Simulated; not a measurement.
# Quasiparticle gap of RbBrF4 (layers cut from the bulk crystal), part 3 of 3

How far does one-shot GW move the PBE gap of RbBrF4 (layers cut from the bulk crystal)?

PBE, then G0W0 on it, plane waves, PAW. Known limits of the many-body steps: finite bands, screening cutoff and k mesh; no spin-orbit coupling in G0W0; screening cutoff under 40 eV in some runs.

So far. Step 3 (Bands along the symmetry lines): Over mesh and path the gap is 3.555 eV, direct, at k = Γ. The program's warnings for this run: xc potential rough in thin density. Step 4 (The quasiparticle correction): Over all 3 irreducible mesh points the G0W0 gap is 8.701 eV, direct, at k = Γ. The PBE gap of this run on the mesh is 3.555 eV. The two states that bound the G0W0 gap lie that far apart at the start, so the correction of the gap is 8.701 − 3.555 = +5.146 eV.

## (5) Spin-orbit coupling

This run has two-component orbitals with spin-orbit coupling.

This step: DFT, PBE with spin-orbit coupling, plane waves, PAW.

File input.yaml:

```yaml
crystal:
  lattice:
    - [7.1571801264, 0.0, 0.0]
    - [0.0, 7.1571801264, 0.0]
    - [0.0, 0.0, 28.5]
  atoms:
    - { symbol: F, position: [0.9767126762, 0.2443116762, 0.45385248] }
    - { symbol: F, position: [0.7556883238, 0.7443116762, 0.45385248] }
    - { symbol: F, position: [0.2556883238, 0.5232873238, 0.45385248] }
    - { symbol: F, position: [0.4767126762, 0.0232873238, 0.45385248] }
    - { symbol: Rb, position: [0.1162005, 0.8837995, 0.5] }
    - { symbol: Rb, position: [0.6162005, 0.3837995, 0.5] }
    - { symbol: Br, position: [0.1162005, 0.3837995, 0.5] }
    - { symbol: Br, position: [0.6162005, 0.8837995, 0.5] }
    - { symbol: F, position: [0.2556883238, 0.5232873238, 0.54614752] }
    - { symbol: F, position: [0.4767126762, 0.0232873238, 0.54614752] }
    - { symbol: F, position: [0.7556883238, 0.7443116762, 0.54614752] }
    - { symbol: F, position: [0.9767126762, 0.2443116762, 0.54614752] }
  periodic: [true, true, false]
kpoints:
  mp_grid: { grid: [2, 2, 1] }
  band_path:
    path: [[0.0, 0.0, 0.0], [0.5, 0.0, 0.0], [0.5, 0.5, 0.0], [0.0, 0.5, 0.0]]
    npoints: 1
hamiltonian:
  xc: pbe
scf:
  occupations: { method: fixed }
  n_extra_bands: 16
magnetization:
  noncollinear: true
  spin_orbit: true
output:
  eigenvalues: true
  forces: true
  stress: true
```

Started as:

```console
> dft run input.yaml --threads 4 --pin off --max-ram 17510MiB --backend cpu --events-out ev --progress --plain --runs-dir out
```

Numbers of over 12 decimals in the logs are rounded to 6 here.

The program printed:

```text
[...]
non-collinear run that drives no moment, with spin-orbit: no starting moment large enough to seed its density (crystal.atoms[].spin), no starting occupations that ask for one, no magnetisation constraint and no magnetic field, so the semilocal B_xc is pinned to zero
Crystal: 12 atoms, lattice volume = 1459.919 Å³
Basis set: ecut = 420 eV, 28459 PW (Γ), exchange–correlation on 96×96×384 points (8 copies of the dense FFT grid, shifted against one another)
Bands: 104, of which v1, the nominal top of the filled ones, is band 88 counted from 1 (87 counted from 0)
Symmetry: 16 space group operations + 16 with time reversal
[...]
k-points: 3 of 4
Projection manifold: j_resolved (fully-relativistic pseudo-atomic orbitals)
[...]
SCF iter   1: F=—  HF=-18574.650274 eV  |F-HF|=—  |Δ(HF+E_count)|=         —  Δρ=4.25e-2  dr2=2.78e1  dr2_m=0.00e0 (ungated)  ethr=3.10e-3  |M|=0.00e0 ∫|m|=0.00e0 μB  |m|>n=0.0e0 m-floor=0.0e0 τ_xc=0.0e0  β_m=0.30  ⟨swp⟩=5.3  Hψ=619  notcnv=0  defer=34
[...]
spin=Noncollinear: Resta preconditioning applied to the charge; magnetization (m_x, m_y, m_z) channels mix plain (no charge-response kernel on spin).
SCF iter   2: F=—  HF=-18567.177585 eV  |F-HF|=—  |Δ(HF+E_count)|=    7.47e0  Δρ=1.62e-2  dr2=1.90e0  dr2_m=0.00e0 (ungated)  ethr=3.10e-3  |M|=0.00e0 ∫|m|=0.00e0 μB  |m|>n=0.0e0 m-floor=0.0e0 τ_xc=0.0e0  β_m=0.33  ⟨swp⟩=4.0  Hψ=334  notcnv=0  defer=28
[...]
site 9: m = (+0.0000, +0.0000, +0.0000) μB, |m| = 0.0000 μB  (R = 0.80 Å)
  site 10: m = (+0.0000, +0.0000, +0.0000) μB, |m| = 0.0000 μB  (R = 0.80 Å)
  site 11: m = (+0.0000, +0.0000, +0.0000) μB, |m| = 0.0000 μB  (R = 0.80 Å)
Free energy (F): -18566.618533 eV
[...]
Internal energy: -18566.618533 eV  (E = F + TS)
E sigma→0 (E₀):  -18566.618533 eV
Fermi energy:    -8.085379 eV
[...]
--- Forces (eV/Å), atoms counted from 1 ---
  atom   1  F     -0.00027657    -0.00027657    -0.00992045
  atom   2  F      0.00027657    -0.00027657    -0.00992045
  atom   3  F      0.00027657     0.00027657    -0.00992045
  atom   4  F     -0.00027657     0.00027657    -0.00992045
  atom   5  Rb     0.00000000     0.00000000     0.00000000
  atom   6  Rb     0.00000000    -0.00000000     0.00000000
  atom   7  Br    -0.00000000    -0.00000000     0.00000000
  atom   8  Br    -0.00000000    -0.00000000     0.00000000
  atom   9  F      0.00027657     0.00027657     0.00992045
  atom  10  F     -0.00027657     0.00027657     0.00992045
  atom  11  F      0.00027657    -0.00027657     0.00992045
  atom  12  F     -0.00027657    -0.00027657     0.00992045
  max |Σ_I F_I| component: 1.73e-18 eV/Å
--- 2D stress c σ (N/m, compression-positive) ---
        0.224432       0.000000       0.000000
        0.000000       0.224432       0.000000
        0.000000       0.000000       0.000000
  P = ½ c Tr σ = 0.2244 N/m
--- Band table (eV) ---
  k-point 0: bands = [... 84 lower, -8.0893, -8.0893, -8.0854, -8.0854, -4.5485, -4.5485, -4.2198, -4.2198, ... 12 higher]
  k-point 1: bands = [... 84 lower, -8.1051, -8.1051, -8.1051, -8.1051, -4.3956, -4.3956, -4.3956, -4.3956, ... 12 higher]
  k-point 2: bands = [... 84 lower, -8.1169, -8.1169, -8.1169, -8.1169, -4.4101, -4.4101, -4.4101, -4.4101, ... 12 higher]
  ° read free of the cell's end (the report's vacuum.weakly_bound_levels)
[key lines of the parts left out:]
SCF converged after 8 iterations
Magnetization: |M| = 0.0000 μB,  M = (+0.0000, +0.0000, +0.0000) μB
```

Run time: 91 s. Hardware: 4 threads of Arm Neoverse V1, shared host; peak memory 5.9 GiB; 6 min of CPU time.

This step gave:

| Item | Value |
| --- | --- |
| gap | 3.537 eV |
| valence top at | Γ |
| conduction bottom at | Γ |
| least direct gap | 3.537 eV |
| cell height | 28.50 Å |
| thickness between outer atoms | 2.630 Å |
| ionisation potential (top face) | 8.085 eV |
| electron affinity (top face) | 4.548 eV |

Over mesh and listed points the gap is 3.537 eV, direct, at k = Γ. PBE+SOC against PBE: 3.537 − 3.555 = −0.018 eV, with the same mesh, set of files (read in its fully relativistic form for the spin-orbit run) and cutoff, and both edges at the same k points. The spin-orbit run sees mesh and listed points alone, so its gap is an upper bound: the coupling can move an edge off these points, and the change over the zone, its sign included where it is small, is not known.

## (6) The runs together

Each gap is the least one over the points named; times are wall times on shared hosts, not benchmarks. A G0W0 time includes the run's own self-consistent start. Runs with listed points see these and the mesh alone, so an edge that moves elsewhere is missed. Rows marked * are further runs, not shown as steps, whose inputs differ from the G0W0 step on the same start in the columns given; solver thresholds can differ too. Rows marked ? have an edge level that the program doubts.

| level | mesh | files, cutoff | bands summed, screening | points | gap (eV) | valence top | conduction bottom | least direct gap (eV) | time |
| --- | --- | --- | --- | --- | --- | --- | --- | --- | --- |
| PBE | 2×2×1 | soft_2 PAW, 420 eV | - | mesh and path | 3.555 | Γ | Γ | 3.555 | 26 s |
| PBE+SOC | 2×2×1 | soft_2 PAW, 420 eV | - | mesh and listed points | 3.537 | Γ | Γ | 3.537 | 91 s |
| G0W0@PBE*? | 2×2×1 | soft_2 PAW, 420 eV | 458, 25 eV | all 3 irreducible mesh points | 9.087 | Γ | Γ | 9.087 | 1.8 min |
| G0W0@PBE | 2×2×1 | soft_2 PAW, 420 eV | 1044, 45 eV | all 3 irreducible mesh points | 8.701 | Γ | Γ | 8.701 | 8.8 min |

## (7) Summary of results

| Property | Result |
| --- | --- |
| PBE gap over mesh and path | 3.555 eV, direct, at k = Γ |
| G0W0@PBE gap over all 3 irreducible mesh points | 8.701 eV, direct, at k = Γ |
| PBE+SOC gap over mesh and listed points | 3.537 eV |
| GW settings | 2×2×1 mesh, 1000 empty bands, screening to 45 eV |
| known limits | finite bands, screening cutoff and k mesh; no spin-orbit coupling in G0W0; screening cutoff under 40 eV in some runs |

Over all 3 irreducible mesh points the G0W0 gap is 8.701 eV, direct, at k = Γ. The PBE gap of this run on the mesh is 3.555 eV. The two states that bound the G0W0 gap lie that far apart at the start, so the correction of the gap is 8.701 − 3.555 = +5.146 eV. The valence state moves by −10.492 − (−8.080) = −2.412 eV and the conduction state by −1.790 − (−4.525) = +2.735 eV, on the run's own scale; how far single levels stand from their limit in bands is not shown. Both edges that PBE shows over mesh and path lie at k points where levels were corrected. Levels at other points were not corrected, so a lower G0W0 gap elsewhere in the zone is not ruled out. From 458 bands and 25 eV to 1044 bands and 45 eV the gap moves by 8.701 − 9.087 = −0.386 eV; bands and screening cutoff rise together, so their parts are not told apart. Two runs can't test a law of convergence, so the limit is not known. PBE+SOC against PBE: 3.537 − 3.555 = −0.018 eV, with the same mesh, set of files (read in its fully relativistic form for the spin-orbit run) and cutoff, and both edges at the same k points. The spin-orbit run sees mesh and listed points alone, so its gap is an upper bound: the coupling can move an edge off these points, and the change over the zone, its sign included where it is small, is not known. What spin-orbit coupling does to the G0W0 levels was not computed, so no sum with the G0W0 gap is formed. For the G0W0 step: the program's warnings for this run: eigensolver not converged. The G0W0 runs are scalar-relativistic. No pair of G0W0 runs that differ in the mesh alone is shown (2×2×1 is a supercell whose nearest images lie 14 Å apart), so the error from the mesh is not known here. G0W0 is shown with one set of atomic data (soft_2 PAW), so the error from the files is not known here. A screening cutoff under 40 eV is crude: G0W0@PBE with 458 bands at 25 eV.

[Paths, hosts, dates, memory and timing lines, banners, echoed tables and standing remarks are left out of the program output.]

[Logs are printed without paths, hosts, clocks, repeated set-up lines and the standing remarks that a program may print on its own settings, such as how far it seeks lower states.]

[Runs of the session that timed out or met a known fault of the program may be left out.]

[Cells called generated may have been cut or substituted from an entry of the Crystallography Open Database or the Materials Project.]

[Hosts, paths, dates, database ids (printed as entryN), source tags and the programs' standing remarks are cut or masked in the printed files.]
